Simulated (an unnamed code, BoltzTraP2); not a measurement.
**BN: band edges, effective masses and transport**

How do electrons and holes move in BN? Find the band edges, their curvature and the transport coefficients against doping.

Program: the unnamed code. Level of theory: DFT PBE, scalar-relativistic, plane waves, PAW. Results are calculated unless marked as measured.

Report form: the programs' logs are mostly left out.

## (1) Starting point

The structure is hexagonal, space group P6_3mc (No. 186). The conventional cell has a = 2.554 Å, b = 2.554 Å, c = 4.227 Å, α = 90.00°, β = 90.00°, γ = 120.00°. Nearest to B lie 4 N at 1.57 to 1.58 Å. N has 4 B at 1.57 to 1.58 Å nearest. Farther neighbours and most contacts between anions are not listed.

## (2) A first look on a coarse mesh

A cheap first run: it tells metal from semiconductor and sets the mesh and the occupations of what follows.

The input, input.yaml:

```yaml
crystal:
  lattice:
    - [2.55394, 0.0, 0.0]
    - [-1.27697, 2.211777, 0.0]
    - [0.0, 0.0, 4.226855]
  atoms:
    - { symbol: B, position: [0.666667, 0.333333, 0.999724] }
    - { symbol: B, position: [0.333333, 0.666667, 0.499724] }
    - { symbol: "N", position: [0.666667, 0.333333, 0.625276] }
    - { symbol: "N", position: [0.333333, 0.666667, 0.125276] }
kpoints:
  mp_grid: { grid: [9, 9, 4] }
hamiltonian:
  xc: pbe
scf:
  occupations: { method: gaussian, width: 0.1 }
output:
  forces: true
  stress: true
  eigenvalues: true
```

Launch:

```console
$ dft run input.yaml --threads 2 --pin off --max-ram 5120MiB --backend cpu --events-out ev --progress --plain --runs-dir out
```

Run time: 5 s. Hardware: 2 threads of Arm Neoverse V2, shared host; peak memory 0.24 GiB.

A gap read on the k-mesh alone can miss the band edges.

This step gave:

```
free energy                         : -1084.4829 eV
pressure                            : -0.04235 GPa
energy per atom                     : -271.1207 eV
volume per atom                     : 5.969 Å³
VBM k                               : 0, 0, 0
CBM k                               : 0.3333, 0.3333, 0
gap on the ground-state mesh        : 5.214 eV
direct gap on the ground-state mesh : 8.230 eV
```

The cell starts near rest (0.0 GPa), and the mesh shows a gap of 5.21 eV.

## (3) Relaxation

Band edges move by tens of meV for each per cent of volume, so cell and ions are relaxed before anything is read from the bands.

input.yaml, the sections that differ from step 2:

```yaml
kpoints:
  mp_grid: { grid: [12, 12, 6] }
scf:
  occupations: { method: gaussian, width: 0.02 }
output:
  forces: true
  stress: true
  eigenvalues: true
  write_density: true
  write_potential: true
  elf: true
  volumetric_format: npy
relax:
  adjacent_minimum: "off"
  f_tol: 0.005
  max_steps: 80
  cell: { stress_tol: 0.05 }
# crystal, hamiltonian: as in step 2
```

Wall time 4.8 s (2 threads); peak memory 0.3 GiB; 9.1 s of CPU time.

Little changed from the start: no atom moved by 0.005 Å and no cell edge by 0.1 %.

This step gave:

```
pressure                            : -0.01377 GPa
gap on the ground-state mesh        : 5.227 eV
direct gap on the ground-state mesh : 8.245 eV
```

ELF in the ac plane at fractional y = 0.333, with atoms of B and N within 0.2 Å of it. It is the smooth field of the valence electrons, not physical close to the nuclei.

Values, 22 rows by 13 columns:
```
0.49 0.46 0.43 0.45 0.48 0.47 0.32 0.12 0.01 0.00 0.06 0.24 0.43
0.28 0.23 0.21 0.22 0.26 0.31 0.34 0.35 0.36 0.37 0.35 0.34 0.32
0.18 0.10 0.07 0.09 0.15 0.29 0.51 0.71 0.82 0.84 0.76 0.58 0.35
0.21 0.08 0.04 0.06 0.16 0.39 0.66 0.84 0.91 0.92 0.87 0.74 0.48
0.32 0.12 0.05 0.08 0.24 0.52 0.74 0.85 0.90 0.90 0.87 0.79 0.60
0.47 0.21 0.10 0.15 0.38 0.63 0.75 0.78 0.76 0.75 0.77 0.77 0.68
0.61 0.34 0.18 0.26 0.53 0.72 0.74 0.60 0.36 0.31 0.52 0.71 0.74
0.71 0.45 0.27 0.37 0.65 0.79 0.76 0.46 0.11 0.05 0.32 0.70 0.80
0.77 0.53 0.34 0.44 0.72 0.84 0.81 0.56 0.20 0.13 0.43 0.77 0.84
0.77 0.54 0.34 0.44 0.71 0.84 0.84 0.73 0.51 0.46 0.66 0.82 0.85
0.68 0.46 0.29 0.37 0.61 0.77 0.81 0.78 0.71 0.69 0.75 0.80 0.79
0.49 0.33 0.24 0.28 0.43 0.58 0.66 0.68 0.66 0.66 0.67 0.67 0.61
0.28 0.24 0.23 0.24 0.26 0.31 0.36 0.39 0.42 0.42 0.40 0.37 0.32
0.18 0.25 0.29 0.28 0.22 0.16 0.13 0.13 0.13 0.13 0.13 0.12 0.14
0.21 0.33 0.40 0.37 0.27 0.16 0.09 0.05 0.05 0.04 0.05 0.06 0.11
0.32 0.45 0.50 0.47 0.37 0.25 0.14 0.08 0.06 0.05 0.06 0.10 0.19
0.47 0.55 0.58 0.56 0.49 0.40 0.28 0.19 0.14 0.13 0.15 0.23 0.35
0.61 0.63 0.63 0.63 0.61 0.56 0.47 0.35 0.25 0.23 0.29 0.41 0.53
0.71 0.70 0.67 0.68 0.70 0.69 0.61 0.44 0.26 0.22 0.35 0.56 0.68
0.77 0.74 0.70 0.72 0.76 0.75 0.66 0.40 0.15 0.10 0.27 0.60 0.75
0.76 0.73 0.69 0.71 0.75 0.75 0.61 0.27 0.03 0.00 0.12 0.51 0.75
0.68 0.65 0.61 0.63 0.67 0.65 0.46 0.15 0.02 0.01 0.04 0.33 0.63
```
Columns run along a (2.6 Å), rows up along c (4.2 Å). Atoms in or near the plane, at fractional coordinates: B at (0.67, 0.00), N at (0.67, 0.63).

Valence density in the ac plane at fractional y = 0.333, with atoms of B and N within 0.2 Å of it. It is the smooth field of the valence electrons, not physical close to the nuclei.

Values in e/Å³, 22 rows by 13 columns:
```
0.5 0.4 0.4 0.4 0.4 0.5 0.6 0.6 0.5 0.4 0.6 0.6 0.6
0.3 0.3 0.2 0.2 0.3 0.4 0.5 0.7 0.8 0.8 0.7 0.6 0.4
0.3 0.2 0.2 0.2 0.2 0.3 0.5 0.8 1.0 1.0 0.9 0.6 0.4
0.3 0.2 0.1 0.1 0.2 0.4 0.6 0.9 1.2 1.3 1.0 0.7 0.4
0.3 0.2 0.1 0.2 0.3 0.5 0.8 1.3 1.8 1.9 1.5 1.0 0.6
0.4 0.3 0.2 0.2 0.4 0.7 1.2 2.1 2.8 2.9 2.3 1.5 0.8
0.6 0.4 0.3 0.3 0.5 0.9 1.7 2.9 3.5 3.6 3.1 2.1 1.1
0.8 0.5 0.4 0.4 0.6 1.2 2.2 3.3 3.6 3.6 3.5 2.6 1.4
0.9 0.6 0.4 0.5 0.7 1.2 2.2 3.3 3.7 3.6 3.5 2.6 1.5
0.8 0.6 0.5 0.5 0.7 1.1 1.7 2.6 3.1 3.1 2.8 2.0 1.2
0.6 0.5 0.4 0.5 0.6 0.8 1.1 1.5 1.9 1.9 1.6 1.2 0.9
0.5 0.4 0.4 0.4 0.4 0.5 0.6 0.8 0.9 0.9 0.8 0.7 0.6
0.3 0.3 0.3 0.3 0.3 0.3 0.4 0.4 0.4 0.4 0.4 0.4 0.3
0.3 0.3 0.3 0.3 0.3 0.2 0.2 0.2 0.2 0.2 0.2 0.2 0.2
0.3 0.3 0.3 0.3 0.3 0.2 0.2 0.2 0.1 0.1 0.2 0.2 0.2
0.3 0.4 0.4 0.4 0.4 0.3 0.2 0.2 0.2 0.2 0.2 0.2 0.2
0.4 0.5 0.6 0.6 0.5 0.4 0.3 0.3 0.2 0.2 0.2 0.3 0.3
0.6 0.7 0.8 0.8 0.7 0.6 0.5 0.4 0.4 0.4 0.4 0.4 0.5
0.8 0.9 0.9 0.9 0.8 0.7 0.7 0.6 0.5 0.5 0.6 0.6 0.7
0.9 0.9 1.0 1.0 0.9 0.9 0.8 0.7 0.6 0.6 0.7 0.8 0.8
0.8 0.8 0.8 0.8 0.8 0.8 0.8 0.7 0.5 0.4 0.6 0.8 0.8
0.6 0.6 0.6 0.6 0.6 0.7 0.7 0.6 0.3 0.3 0.5 0.7 0.7
```
Columns run along a (2.6 Å), rows up along c (4.2 Å). Atoms in or near the plane, at fractional coordinates: B at (0.67, 0.00), N at (0.67, 0.63).

Electrostatic potential energy in the ac plane at fractional y = 0.333, with atoms of B and N within 0.2 Å of it. With pseudopotentials it is smooth inside the atoms' cores, unlike the true potential.

Values in eV, 22 rows by 13 columns:
```
  7  10  11  11   9   2 -17 -38 -50 -51 -43 -24  -3
  9  11  12  12  10   6  -6 -23 -35 -37 -28 -12   3
 11  12  13  13  11   9   4  -5 -13 -14  -8   1   8
 12  13  13  13  12  11   8   5   2   1   4   7  10
 12  13  13  13  12  11   8  -1  -8  -9  -3   5  10
 11  12  13  13  12   9  -2 -19 -31 -33 -24  -8   7
 10  11  11  11  11   5 -15 -36 -51 -51 -42 -22   0
  8   9   9   9   9   1 -21 -45 -51 -51 -51 -29  -5
  7   7   6   6   7   1 -19 -42 -51 -51 -48 -27  -4
  7   4   2   3   5   4 -10 -29 -42 -44 -34 -16   2
  6   3   0   1   4   7   3  -9 -18 -20 -12   0   7
  7   4   2   2   5   8   9   7   3   3   6   9   9
  9   7   5   6   8  10  11  11  11  11  11  11  11
 11   9   9   9  10  11  12  13  13  13  13  13  12
 12  11  11  11  11  12  13  13  13  13  13  13  13
 12  11  11  11  12  12  13  12  12  12  12  13  12
 11  10   9  10  11  11  11  10  10   9  10  11  12
 10   8   6   6   8   9   9   6   4   4   6   8  10
  8   5   3   3   6   7   4  -5 -13 -14  -8   2   7
  7   6   4   4   5   4  -6 -23 -35 -37 -28 -11   3
  7   8   7   7   7   1 -17 -38 -50 -51 -43 -24  -3
  6   9  10   9   8   0 -21 -43 -51 -51 -48 -29  -6
```
Columns run along a (2.6 Å; values clipped at the 3rd and 97th percentile), rows up along c (4.2 Å). Atoms in or near the plane, at fractional coordinates: B at (0.67, 0.00), N at (0.67, 0.63).

## (4) Tight relaxation

The runs that follow take small differences, which need a base closer to rest than an ordinary relaxation gives.

The input, input.yaml:

```yaml
crystal:
  lattice:
    - [2.5545802336, 0.0, 0.0]
    - [-1.2772901168, 2.2123313783, 0.0]
    - [0.0, 0.0, 4.224514613]
  atoms:
    - { symbol: B, position: [0.6666666667, 0.3333333333, 0.9998058472] }
    - { symbol: B, position: [0.3333333333, 0.6666666667, 0.4998058472] }
    - { symbol: "N", position: [0.6666666667, 0.3333333333, 0.6251941528] }
    - { symbol: "N", position: [0.3333333333, 0.6666666667, 0.1251941528] }
kpoints:
  mp_grid: { grid: [12, 12, 6] }
hamiltonian:
  xc: pbe
scf:
  occupations: { method: fixed }
output:
  forces: true
  stress: true
  eigenvalues: true
relax:
  adjacent_minimum: "off"
  f_tol: 0.001
  max_steps: 60
  cell: { stress_tol: 0.01 }
```

Elapsed: 3.5 s, on 2 threads; peak memory 0.29 GiB; 6.6 s of CPU time.

Little changed from the start: no atom moved by 0.005 Å and no cell edge by 0.1 %.

This step gave:

| Property | Result |
| --- | --- |
| pressure | -0.006257 GPa |

## (5) Bands over the whole zone

A mesh of 24×24×12 points at fixed density shows where the extrema lie and feeds the interpolation.

The input, input.yaml:

```yaml
crystal:
  lattice:
    - [2.5545414622, 0.0, 0.0]
    - [-1.2772707311, 2.2122978012, 0.0]
    - [0.0, 0.0, 4.2245536798]
  atoms:
    - { symbol: B, position: [0.6666666667, 0.3333333333, 0.9998056316] }
    - { symbol: B, position: [0.3333333333, 0.6666666667, 0.4998056316] }
    - { symbol: "N", position: [0.6666666667, 0.3333333333, 0.6251943684] }
    - { symbol: "N", position: [0.3333333333, 0.6666666667, 0.1251943684] }
kpoints:
  mp_grid: { grid: [12, 12, 6] }
  band_path:
    path:
      - [[0.0, 0.0, 0.0], [0.5, 0.0, 0.0], [0.33333333, 0.33333333, 0.0], [0.0, 0.0, 0.0], [0.0, 0.0, 0.5], [0.5, 0.0, 0.5], [0.33333333, 0.33333333, 0.5], [0.0, 0.0, 0.5]]
      - [[0.5, 0.0, 0.5], [0.5, 0.0, 0.0]]
      - [[0.33333333, 0.33333333, 0.5], [0.33333333, 0.33333333, 0.0]]
    npoints: 8
hamiltonian:
  xc: pbe
scf:
  occupations: { method: gaussian, width: 0.01 }
  n_extra_bands: 10
output:
  eigenvalues: true
  boltztrap: { nscf_kmesh: [24, 24, 12] }
checkpoint:
  read: start.run
  write: ck
  compress: false
  write_wavefunctions: false
  write_every: 100000
```

Elapsed: 6.4 s, on 2 threads; peak memory 0.3 GiB.

The electronic bands at the labelled points (eV, zero at the Fermi level of the run; v1 is the highest filled band, c1 the lowest empty one):

| point | v4 | v3 | v2 | v1 | c1 | c2 | c3 | c4 |
| --- | --- | --- | --- | --- | --- | --- | --- | --- |
| Γ | -4.72 | -2.87 | -2.61 | -2.61 | 5.73 | 5.73 | 5.94 | 6.78 |
| halfway | -6.39 | -6.35 | -4.21 | -3.75 | 4.66 | 6.73 | 7.44 | 8.26 |
| M | -9.46 | -7.55 | -6.97 | -4.71 | 4.08 | 5.34 | 7.96 | 8.78 |
| halfway | -9.09 | -9.03 | -7.16 | -6.18 | 3.79 | 6.71 | 9.06 | 10.30 |
| K | -9.77 | -7.99 | -7.98 | -7.98 | 2.61 | 10.75 | 10.75 | 11.21 |
| halfway | -8.24 | -6.23 | -4.77 | -4.55 | 5.74 | 6.29 | 7.64 | 8.83 |
| Γ | -4.72 | -2.87 | -2.61 | -2.61 | 5.73 | 5.73 | 5.94 | 6.78 |
| halfway | -4.46 | -4.46 | -2.99 | -2.99 | 6.17 | 6.17 | 6.56 | 6.79 |
| A | -3.78 | -3.78 | -3.78 | -3.78 | 6.79 | 6.79 | 7.27 | 7.27 |
| halfway | -6.65 | -6.65 | -5.25 | -5.25 | 5.26 | 5.26 | 8.61 | 8.61 |
| L | -6.34 | -6.34 | -6.15 | -6.15 | 3.95 | 3.95 | 7.37 | 7.37 |
| halfway | -8.29 | -8.29 | -5.77 | -5.77 | 5.34 | 5.34 | 8.31 | 8.31 |
| H | -10.26 | -10.26 | -5.61 | -5.61 | 6.64 | 6.64 | 7.55 | 7.55 |
| halfway | -6.87 | -6.87 | -6.05 | -6.05 | 6.20 | 6.20 | 8.07 | 8.07 |
| A | -3.78 | -3.78 | -3.78 | -3.78 | 6.79 | 6.79 | 7.27 | 7.27 |
| jump to L | -6.34 | -6.34 | -6.15 | -6.15 | 3.95 | 3.95 | 7.37 | 7.37 |
| halfway | -8.05 | -7.22 | -6.07 | -5.25 | 4.20 | 4.21 | 8.35 | 9.06 |
| M | -9.46 | -7.55 | -6.97 | -4.71 | 4.08 | 5.34 | 7.96 | 8.78 |
| jump to H | -10.26 | -10.26 | -5.61 | -5.61 | 6.64 | 6.64 | 7.55 | 7.55 |
| halfway | -10.78 | -8.80 | -6.62 | -6.62 | 4.16 | 8.22 | 8.22 | 10.43 |
| K | -9.77 | -7.99 | -7.98 | -7.98 | 2.61 | 10.75 | 10.75 | 11.21 |

The path shows an indirect gap of 5.23 eV (valence top at Γ, conduction bottom at K). The least direct gap is 8.23 eV.

## (6) Curvature at the band edges

Central differences along 13 directions give the curvature at each extremum. Two step lengths are used, which the caption names.

input.yaml, the sections that differ from step 5:

```yaml
kpoints:
  mp_grid: { grid: [12, 12, 6] }
output:
  eigenvalues: true
  eigenstates:
    kpoints:
      - [0.333333333, 0.333333333, 0.0]
      - [0.336585877, 0.331707062, 0.0]
      - [0.333333333, 0.336150118, 0.0]
      - [0.333333333, 0.333333333, 0.005378869]
      - [0.335633229, 0.334175153, 0.0]
      - [0.335633229, 0.330191618, 0.0]
      - [0.335633229, 0.332183386, 0.003803435]
      - [0.335633229, 0.332183386, -0.003803435]
      [... 98 more points cut here ...]
# crystal, hamiltonian, scf, checkpoint: as in step 5
```

It took 2.8 s on 2 threads; peak memory 0.28 GiB; 5.2 s of CPU time.

Numbers from this step:

| Quantity | Value |
| --- | --- |
| gap | 5.227 eV |
| least direct gap at the extrema | 8.345 eV |

Principal masses from central differences at 0.008 and 0.03 1/Å; none where several bands meet, where no mass tensor could be fitted or where the gap at the point is too small for a parabola. Band extrema:

| band | point | k1 | k2 | k3 | valleys in the zone | degeneracy | E - E_VBM (eV) | direct gap there (eV) | m1 (m_e) | m2 (m_e) | m3 (m_e) | DOS mass of one valley (m_e) | conductivity mass (m_e) | non-parabolicity (1/eV) |
| --- | --- | --- | --- | --- | --- | --- | --- | --- | --- | --- | --- | --- | --- | --- |
| conduction | K | 0.3333 | 0.3333 | 0 | 2 | 1 | 5.227 | 10.59 | 0.307 | 0.514 | 0.514 | 0.433 | 0.42 | - |
| valence | Γ | 0 | 0 | 0 | 1 | 2 | 0 | 8.345 | - | - | - | - | - | - |

Cartesian directions of the cell. Directional masses, by row:

| band | point | branch from the edge | offset from the edge (eV) | m along 100 (m_e) | m along 010 (m_e) | m along 001 (m_e) | m along 110 (m_e) | m along 101 (m_e) | m along 011 (m_e) | m along 111 (m_e) |
| --- | --- | --- | --- | --- | --- | --- | --- | --- | --- | --- |
| conduction | K | 1 | 0 | 0.514 | 0.514 | 0.307 | 0.514 | 0.385 | 0.385 | 0.42 |
| valence | Γ | 1 | 0 | 1.35 | 1.35 | 1.28 | 1.35 | 1.32 | 1.32 | 1.33 |
| valence | Γ | 2 | 0 | 0.355 | 0.355 | 1.28 | 0.355 | 0.557 | 0.557 | 0.468 |

Band alignment, in eV, zero at the valence-band maximum:

|  | energy (eV) |
| --- | --- |
| conduction K | 5.23 |
| valence Γ | 0.00 |
| valence Γ | 0.00 |

The refined gap is 5.227 eV, within a few meV of the value on the ground-state mesh.

(Part 1 of 2 ends here.)

[Launcher and loader lines and one remark on files are left out of these logs.]

[Logs are printed without paths, hosts, clocks, repeated set-up lines and the standing remarks that a program may print on its own settings, such as how far it seeks lower states.]

[Hosts, paths, dates, database ids (printed as entryN), source tags and the programs' standing remarks are cut or masked in the printed files.]
